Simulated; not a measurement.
# Optical spectrum of GeBr2 (model structure), level by level, part 2 of 2

Aim: to see which settings the spectrum of GeBr2 (model structure) depends on, and what each costs. The structure is a model built here, which may or may not match a known phase.

DFT, PBE, plane-wave PAW, default files, scalar-relativistic, independent-particle optical response without local fields.

So far. Step 4 (Scissors of 0.5 eV): The static polarisability goes from 2.96 to 2.69 Å, the least direct gap goes from 2.85 to 3.35 eV, the onset goes from 2.92 to 3.41 eV and the strongest peak goes from 4.64 to 5.14 eV, at about the same cost. Step 5 (Spin-orbit coupling): The static polarisability goes from 2.96 to 2.98 Å, the least direct gap goes from 2.85 to 2.80 eV, the onset goes from 2.92 to 2.80 eV and the strongest peak goes from 4.64 to 4.50 eV, at 7.9 times the base run's time.

### Step 7. Coarser mesh, 6×6×1

A change of the response mesh tests the sum over the zone.

Input file input.yaml:

```yaml
crystal:
  lattice:
    - [4.0677888215, 3.1e-09, 0.0]
    - [-2.0338944134, 3.5228084551, 0.0]
    - [0.0, 0.0, 18.21]
  atoms:
    - { symbol: Br, position: [0.0, 0.0, 0.5882480011] }
    - { symbol: Br, position: [0.6666666667, 0.3333333333, 0.4117519989] }
    - { symbol: Ge, position: [0.3333333333, 0.6666666667, 0.5] }
kpoints:
  mp_grid: { grid: [8, 8, 1] }
scf:
  occupations: { method: fixed }
hamiltonian:
  xc: pbe
  pseudopotentials: { kind: paw }
output:
  optics:
    e_range: [0, 15]
    de: 0.05
    sigma: 0.1
    nscf_kmesh: { grid: [6, 6, 1] }
    bands: { spectra_wanted_up_to: 15 }
```

Started as:

```
$ dft run input.yaml --threads 4 --pin off --max-ram 8192MiB --backend cpu --events-out ev --progress --plain --runs-dir out
```

Numbers of over 12 decimals in the logs are rounded to 6 here.

What it wrote:

```text
[...]
Crystal: 3 atoms, lattice volume = 260.950 Å³
Basis set: ecut = 420 eV, 5125 PW (Γ)
Bands: 18, of which v1, the nominal top of the filled ones, is band 14 counted from 1 (13 counted from 0)
[...]
k-points: 10 of 64
[...]
SCF 1 converged in 9 iterations: F = -9863.088808 eV  dr2 = 5.74e-13
[...]
SCF converged after 9 iterations
Free energy (F): -9863.088808 eV
[...]
Fermi energy:    -3.217374 eV
[...]
(head of the table of spectra)
# eps_inf(xx yy zz) = 3.041341 3.041341 2.705882
# eps_inf_bands = all
# eps_inf_summed_bands(xx yy zz) = 3.027528 3.027528 2.692040
# eps_inf_completed(xx yy zz) = 3.041341 3.041341 2.705882
# k_sum = mesh_cells
# eps2_relative_error = 0.0011
# eps_inf_relative_error = 0.0040
# f_sum_n_eff(xx yy zz) = 17.094378 17.094378 17.084548 of n_electrons = 28.000000
# f_sum_n_eff_momentum_only(xx yy zz) = 17.092718 17.092718 17.098972
# n_bands = 62
# n_bands_set_by = photon_energy
# valid_up_to_ev = 20.731171
# evaluated_top_ev = 47.050000
# all_electron_strengths = true
# band_completion = completed
# lanczos_steps = 8
# wanted_up_to_ev = 15.000000
# change_inside_cells = 0.0023 (estimated)
```

It took 5.9 s on 4 threads of Intel Xeon Platinum 8375C at 2.90GHz (Ice Lake), shared host; peak memory 0.9 GiB; 21 s of CPU time.

This step gave:

```
static polarisability along x                         : 2.958 Å
onset (0.5 % absorbance, or the direct gap if higher) : 2.916 eV
strongest absorbance peak                             : 4.638 eV
peak absorbance                                       : 21.20 %
least direct gap on the mesh                          : 2.861 eV
bands summed                                          : 62
spectra valid up to                                   : 20.73 eV
program's estimate of the k-sum error in Im epsilon   : 0.11 %
electrons in the f-sum                                : 17.09
```

The absorbance of the free sheet has structure finer than the step of the table below, so its rows give means over 0.25 eV, whole bins alone (the curve runs from 0 to 15 eV). Peaks (eV: height): base run 4.650: 21.2, 5.550: 15.4, 9.000: 14.0, 9.400: 12.3; coarser mesh, 6×6×1 4.650: 21.2, 5.550: 15.4, 9.000: 14.0, 9.400: 12.3.

The runs together. The absorbance of the free sheet by photon energy; means over each step:

```
photon energy (eV)  base run (%)  coarser mesh, 6×6×1 (%)
              2.50             0                        0
              2.75        0.0459                   0.0462
              3.00          1.32                     1.32
              3.25          2.64                     2.64
              3.50          7.15                     7.15
              3.75          13.1                     13.1
              4.00          16.7                     16.7
              4.25          19.0                     19.0
              4.50          19.2                     19.2
              4.75          18.9                     18.9
              5.00          12.4                     12.4
              5.25          10.7                     10.7
              5.50          14.3                     14.4
              5.75          11.4                     11.4
              6.00          10.5                     10.5
              6.25          3.66                     3.66
              6.50          1.31                     1.31
              6.75          1.19                     1.19
              7.00          1.81                     1.82
              7.25          4.20                     4.20
              7.50          3.68                     3.67
              7.75          3.57                     3.57
              8.00          2.98                     2.98
              8.25          3.10                     3.10
              8.50          4.00                     4.00
              8.75          7.44                     7.44
              9.00          12.6                     12.6
              9.25          10.4                     10.4
              9.50          11.1                     11.1
              9.75          10.1                     10.1
             10.00          9.42                     9.42
             10.25          8.69                     8.69
             10.50          7.37                     7.37
             10.75          6.64                     6.64
             11.00          6.96                     6.96
             11.25          7.57                     7.57
             11.50          6.74                     6.73
             11.75          7.47                     7.46
             12.00          7.06                     7.06
             12.25          6.86                     6.86
             12.50          5.29                     5.29
             12.75          5.40                     5.40
             13.00          5.27                     5.27
             13.25          4.14                     4.15
             13.50          4.13                     4.13
             13.75          4.55                     4.55
             14.00          4.90                     4.89
             14.25          4.95                     4.94
             14.50          4.28                     4.28
             14.75          3.68                     3.69
```

The static polarisability stays at 2.96 Å, the least direct gap goes from 2.85 to 2.86 eV, the onset stays at 2.92 eV and the strongest peak stays at 4.64 eV, in 42 % of the base run's time.

### Step 8. Functional r2SCAN

The geometry of step 3 again, with the functional and the cutoff changed.

One rung up from the GGA: a meta-GGA.

This step: DFT, r2SCAN, plane-wave PAW, default files, scalar-relativistic, independent-particle optical response without local fields.

input.yaml, as its differences from that of step 7:

```diff
@@ -14,3 +14,3 @@
 hamiltonian:
-  xc: pbe
+  xc: r2scan
   pseudopotentials: { kind: paw }
@@ -21,3 +21,3 @@
     sigma: 0.1
-    nscf_kmesh: { grid: [6, 6, 1] }
+    nscf_kmesh: { grid: [15, 15, 1] }
     bands: { spectra_wanted_up_to: 15 }
```

Total energies of two functionals don't compare. The cutoff isn't typed and follows the default for these files.

What it wrote:

```text
[...]
Crystal: 3 atoms, lattice volume = 260.950 Å³
Basis set: ecut = 500 eV, 6637 PW (Γ), exchange–correlation on 120×120×540 points (64 copies of the dense FFT grid, shifted against one another)
Bands: 18, of which v1, the nominal top of the filled ones, is band 14 counted from 1 (13 counted from 0)
[...]
k-points: 10 of 64
[...]
SCF 1 converged in 9 iterations: F = -9890.236484 eV  dr2 = 4.21e-12
[...]
SCF converged after 9 iterations
Free energy (F): -9890.236484 eV
[...]
Fermi energy:    -3.473760 eV
[...]
(head of the table of spectra)
# eps_inf(xx yy zz) = 2.825306 2.825306 2.534709
# eps_inf_bands = all
# eps_inf_summed_bands(xx yy zz) = 2.811518 2.811518 2.520958
# eps_inf_completed(xx yy zz) = 2.825306 2.825306 2.534709
# k_sum = mesh_cells
# eps2_relative_error = 0.0007
# eps_inf_relative_error = 0.0039
# f_sum_n_eff(xx yy zz) = 17.915518 17.915518 17.925442 of n_electrons = 28.000000
# f_sum_n_eff_momentum_only(xx yy zz) = 16.226285 16.226285 16.241408
# n_bands = 61
# n_bands_set_by = photon_energy
# valid_up_to_ev = 21.330366
# evaluated_top_ev = 48.300000
# all_electron_strengths = true
# band_completion = completed
# lanczos_steps = 8
# wanted_up_to_ev = 15.000000
# change_inside_cells = 0.0008 (estimated)
```

It took 37 s on 4 threads; peak memory 1.6 GiB; 2.4 min of CPU time.

This step gave:

* static polarisability along x: 2.645 Å
* onset (0.5 % absorbance, or the direct gap if higher): 3.214 eV
* strongest absorbance peak: 5.087 eV
* peak absorbance: 22.02 %
* least direct gap on the mesh: 3.163 eV
* bands summed: 61
* spectra valid up to: 21.33 eV
* program's estimate of the k-sum error in Im epsilon: 0.07 %
* electrons in the f-sum: 17.92

The absorbance of the free sheet has structure finer than the step of the table below, so its rows give means over 0.5 eV, whole bins alone (the curve runs from 0 to 15 eV). Peaks (eV: height): base run 4.65: 21.2, 5.55: 15.4, 9.00: 14.0, 9.40: 12.3; functional r2SCAN 4.60: 19.0, 5.10: 22.0, 5.95: 15.9, 6.40: 12.7, 7.75: 4.91, 9.70: 14.3.

The runs together. Table of absorbance of the free sheet by photon energy; means over each step:

```
photon energy (eV)  base run (%)  functional r2SCAN (%)
               2.5        4.6e-4                      0
               3.0          1.31                 0.0961
               3.5          7.28                   2.59
               4.0          16.5                   12.2
               4.5          19.6                   16.8
               5.0          13.1                   18.5
               5.5          13.1                   11.7
               6.0          9.05                   13.4
               6.5          1.50                   8.38
               7.0          2.30                   1.30
               7.5          3.82                   2.07
               8.0          3.08                   3.86
               8.5          4.31                   2.61
               9.0          10.9                   3.46
               9.5          10.8                   9.32
              10.0          9.53                   10.9
              10.5          7.43                   10.0
              11.0          7.00                   8.63
              11.5          7.07                   7.07
              12.0          7.30                   7.18
              12.5          5.53                   6.82
              13.0          5.15                   7.14
              13.5          4.20                   5.63
              14.0          4.86                   4.70
              14.5          4.25                   4.87
```

The static polarisability goes from 2.96 to 2.65 Å, the least direct gap goes from 2.85 to 3.16 eV, the onset goes from 2.92 to 3.21 eV and the strongest peak goes from 4.64 to 5.09 eV, at 2.6 times the base run's time.

### Step 9. The ladder

Missteps, static runs and runs along another axis are left out of this table.

Times are for 4 threads of Intel Xeon Platinum 8375C at 2.90GHz (Ice Lake), shared host. Results by setting:

```
no.                  run  static polarisability along x (Å)  onset (0.5 % absorbance, or the direct gap if higher) (eV)  least direct gap on the mesh (eV)  strongest absorbance peak (eV)     time  memory (GiB)
  1             spectrum                              2.958                                                       2.917                              2.850                           4.638     14 s           1.4
  2   scissors of 0.5 eV                              2.689                                                       3.408                              3.350                           5.137     14 s           1.4
  3  spin-orbit coupling                              2.983                                                       2.805                              2.805                           4.496  1.8 min           2.3
  4  coarser mesh, 6×6×1                              2.958                                                       2.916                              2.861                           4.638    5.9 s          0.90
  5    functional r2SCAN                              2.645                                                       3.214                              3.163                           5.087     37 s           1.6
```

### Step 10. Results

```
static polarisability along x                         : 2.96 Å
onset (0.5 % absorbance, or the direct gap if higher) : 2.92 eV
strongest absorbance peak                             : 4.64 eV
peak absorbance                                       : 21.2 %
```

The static polarisability, missteps apart, moves most in “functional r2SCAN” (-11 %) and “scissors of 0.5 eV” (-9 %). It changes by under 1 % in “spin-orbit coupling” and “coarser mesh, 6×6×1”. In the base run the highest peak of the absorbance is 21.2 % of normally incident light, at 4.64 eV (E ∥ x, up to 15 eV). Across the runs of step 9 the static polarisability along x runs from 2.65 Å (functional r2SCAN) to 2.98 Å (spin-orbit coupling), while the wall time spans a factor of 19. Excitons and phonon-assisted transitions are missing, and so are local fields; PBE gaps are as a rule too small, which pulls the onset down and the polarisability up. In the base run ε includes the program's bounded estimate of what the bands above those summed add. In the base run the cell is 18.2 Å high, and the in-plane polarisability is (ε − 1) times that height over 4π; a run in another cell uses its own height.

[Logs are printed without paths, hosts, clocks, repeated set-up lines and the standing remarks that a program may print on its own settings, such as how far it seeks lower states.]

[Hosts, paths, dates, database ids (printed as entryN), source tags and the programs' standing remarks are cut or masked in the printed files.]
